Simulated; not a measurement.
# Collinear magnetic orders of EuFe2P2, part 2 of 2

Does EuFe2P2 prefer parallel or opposed moments?

Plane-wave spin-polarised DFT; first run at PBEsol with U = 7.8 eV on Eu f; each input names its own settings.

So far, largest site moment (μB): step 2 (start 1: ferro +++) 6.90; step 3 (start moments [7.0, 2.8, -2.8, 0.0, 0.0] μB, initial order …) 6.90.

### Step 5. Order 4, typed as antiferro q=(0,1/2,0) +−−++−

Level of this step: PBEsol with U = 7.8 eV on Eu f; plane-wave spin-polarised DFT, collinear, default PAW files, self-consistent single point.

A self-consistent run from these starting moments shows which magnetic state they lead to.

This order needs a doubled cell of 10 atoms.

input.yaml reads:

```yaml
crystal:
  lattice:
    - [-1.8879861626, 1.8879861626, 5.4011464988]
    - [3.7759723252, -3.7759723252, 10.8022929976]
    - [1.8879861626, 1.8879861626, -5.4011464988]
  atoms:
    - { symbol: Eu, position: [0.0, 0.0, 0.0], spin: 7.0 }
    - { symbol: Eu, position: [0.0, 0.5, 0.0], spin: -7.0 }
    - { symbol: Fe, position: [0.75, 0.125, 0.5], spin: -2.8 }
    - { symbol: Fe, position: [0.75, 0.625, 0.5], spin: 2.8 }
    - { symbol: Fe, position: [0.25, 0.375, 0.5], spin: 2.8 }
    - { symbol: Fe, position: [0.25, 0.875, 0.5], spin: -2.8 }
    - { symbol: P, position: [0.65069117, 0.325345585, 0.0] }
    - { symbol: P, position: [0.65069117, 0.825345585, 0.0] }
    - { symbol: P, position: [0.34930883, 0.174654415, 0.0] }
    - { symbol: P, position: [0.34930883, 0.674654415, 0.0] }
magnetization:
  spin_polarized: true
kpoints:
  mp_grid: { grid: [14, 7, 14] }
hamiltonian:
  xc: pbesol
  hubbard:
    sites: [{ species: Eu, l: f, u_eff: 7.8 }]
    projectors: ortho-atomic
scf:
  occupations: { method: fermi_dirac, width: 0.1 }
  lower_state_search: "off"
checkpoint:
  write: ground.run
  compress: false
  write_wavefunctions: false
  write_every: 100000
```

On the command line:

```
$ dft run input.yaml --threads 4 --pin off --max-ram 8192MiB --backend cpu --events-out ev --progress --plain --runs-dir out
```

Numbers of over 12 decimals in the logs are rounded to 6 here.

Output:

```text
[...]
Crystal: 10 atoms, lattice volume = 154.019 Å³
Basis set: ecut = 420 eV, 2999 PW (Γ), FFT grids on a1+a3, a2+2a3, a3
Bands: 86, of which v1, the nominal top of the filled ones, is band 59 counted from 1 (58 counted from 0)
Symmetry: 4 space group operations
[...]
k-points: 372 of 1372
[...]
Starting moments: Σ|m| = 25.2 μB on 6 of 10 sites
[...]
Free energy (F): -38093.352068 eV
[...]
Internal energy: -38093.187998 eV  (E = F + TS)
E sigma→0 (E₀):  -38093.270033 eV
Entropy (-TS):   -0.164070 eV (-16.407 meV/atom)
Fermi energy:    14.526727 eV
[...]
Occupation matrices written to <dir>
[key lines of the parts left out:]
SCF converged after 22 iterations
Magnetization: 0.0000 μB (59.0000 up, 59.0000 down)
```

Elapsed: 5.7 min, on 4 threads of Arm Neoverse V1, shared host; peak memory 6.3 GiB.

The run ends antiferromagnetic, with moments up to 6.89 μB; some typed moments fell under 0.15 μB, 1.70 meV an atom above the first run in free energy.

### Step 6. Start 5: antiferro q=(0,1/2,0) +−+−+−

The cell is doubled to 10 atoms to hold this order.

input.yaml, as its differences from that of step 5:

```diff
@@ -8,4 +8,4 @@
     - { symbol: Eu, position: [0.0, 0.5, 0.0], spin: -7.0 }
-    - { symbol: Fe, position: [0.75, 0.125, 0.5], spin: -2.8 }
-    - { symbol: Fe, position: [0.75, 0.625, 0.5], spin: 2.8 }
+    - { symbol: Fe, position: [0.75, 0.125, 0.5], spin: 2.8 }
+    - { symbol: Fe, position: [0.75, 0.625, 0.5], spin: -2.8 }
     - { symbol: Fe, position: [0.25, 0.375, 0.5], spin: 2.8 }
```

Output:

```text
basis.fft_grid_basis auto: the FFT boxes are laid along the combinations [[1, 0, 1], [0, 1, 2], [0, 0, 1]] of the cell's own vectors, 3.776, 7.552 and 6.025 Å long. The dense box has 27×54×45 points. Along the cell's own vectors, as sized, it would have 45×81×45, 2.50 times as many. basis.fft_grid_basis: typed keeps the cell's own vectors: state it where this run's energies or levels are differenced outside the engine with another run's, or held beside a run that keeps those vectors.
Engine: dft, aarch64-unknown-linux-gnu
Pseudopotentials: kind: paw
[...]
SCF iter  20: F=—  HF=-38093.352068 eV  |F-HF|=—  |Δ(HF+E_count)|=   2.19e-7  Δρ=1.16e-5 (↑1.16e-5 ↓1.16e-5)  dr2=9.78e-7  dr2_m=1.19e-8  M=0.000 μB ∫|m|=14.274 μB  β_m=0.87  ethr=2.80e-9  ⟨swp⟩=2.0  Hψ=42589  notcnv=0  defer=4632
SCF iter  21: F=—  HF=-38093.352068 eV  |F-HF|=—  |Δ(HF+E_count)|=   2.95e-8  Δρ=9.15e-6 (↑9.15e-6 ↓9.15e-6)  dr2=5.43e-7  dr2_m=1.05e-8  M=0.000 μB ∫|m|=14.274 μB  β_m=0.94  ethr=8.29e-10  ⟨swp⟩=1.7  Hψ=30976  notcnv=0  defer=4632
SCF iter  22: F=—  HF=-38093.352068 eV  |F-HF|=—  |Δ(HF+E_count)|=   1.89e-8  Δρ=5.18e-6 (↑5.18e-6 ↓5.18e-6)  dr2=1.61e-7  dr2_m=2.03e-9  M=0.000 μB ∫|m|=14.274 μB  β_m=0.78  ethr=4.61e-10  ⟨swp⟩=2.1  Hψ=36856  notcnv=0  defer=4632
```

Run time: 6.5 min. Hardware: 4 threads; peak memory 6.2 GiB.

Residual by cycle:

cycle, log10 residual and a bar from the least value:
```
        1        1.1 ##############################
        3        0.5 ############################
        5        0.1 ##########################
        7       -1.3 #####################
        9       -2.5 ################
       11       -2.7 ################
       12       -1.9 ###################
       14       -0.8 #######################
       16       -3.3 #############
       18       -5.3 ######
       20       -6.0 ###
       22       -6.8
```

The run was cut off at its time limit.

After 22 cycles the residual stands at 1.6e-7.

### Step 7. Ranking

Lowest of the starts tried; no proof of the ground state; magnetic atoms are those with over 0.25 μB in the lowest state with moments; «order kept» is no where a typed moment turned over or fell under 0.15 μB. Ranking, by row:

| typed order | final state | order kept | energy over the lowest (meV an atom) | energy (meV a magnetic atom) | largest moment (μB) | net moment (μB a cell) | atoms |
| --- | --- | --- | --- | --- | --- | --- | --- |
| ferri ++- | ferromagnetic | no | 0 | 0 | 6.904 | 6.98 | 5 |
| ferro +++ | ferromagnetic | no | 0 | 0 | 6.904 | 6.98 | 5 |
| antiferro q=(0,1/2,0) +--++- | antiferromagnetic | no | 1.704 | 8.519 | 6.892 | 0 | 10 |

### Step 8. What came out

```json
{
  "lowest state found": "ferromagnetic (typed ferri ++−)",
  "largest site moment in that state": "6.90 μB",
  "net moment a cell in that state": "6.98 μB",
  "next state": "antiferromagnetic, 8.52 meV a magnetic atom higher"
}
```

Of the runs that finished, the ferromagnetic state from the start «ferri ++−» lies lowest, with moments up to 6.90 μB, 8.5 meV a magnetic atom below the next, an antiferromagnetic state. Not in the ranking, since the run did not finish: «antiferro q=(1/2,1/2,1/2) +−+−−+» and «antiferro q=(0,1/2,0) +−+−+−».

To bear in mind: Only free energies at a smearing of 0.1 eV are compared; with states at the Fermi level the differences shift at zero width. Only 2 distinct end states were reached, which is no proof of the ground state: further patterns and wavevectors are not in the ranking. The cell is a computed entry of a database, at its computed volume; whether it is the phase that this substance takes at low temperature was not checked, so the results belong to this structure alone. The program's own search for lower states was off in the run that this rests on. The 4f shell is half filled, so it carries no orbital moment to first order.

[Logs and program files are shortened in this print: banners, set-up blocks, solver, clock and traceback lines can be left out without a mark of their own.]

[Logs are printed without paths, hosts, clocks, repeated set-up lines and the standing remarks that a program may print on its own settings, such as how far it seeks lower states.]

[Hosts, paths, dates, database ids (printed as entryN), source tags and the programs' standing remarks are cut or masked in the printed files.]

[Where a cell is said to come from a database of computed structures, the database is the Materials Project.]
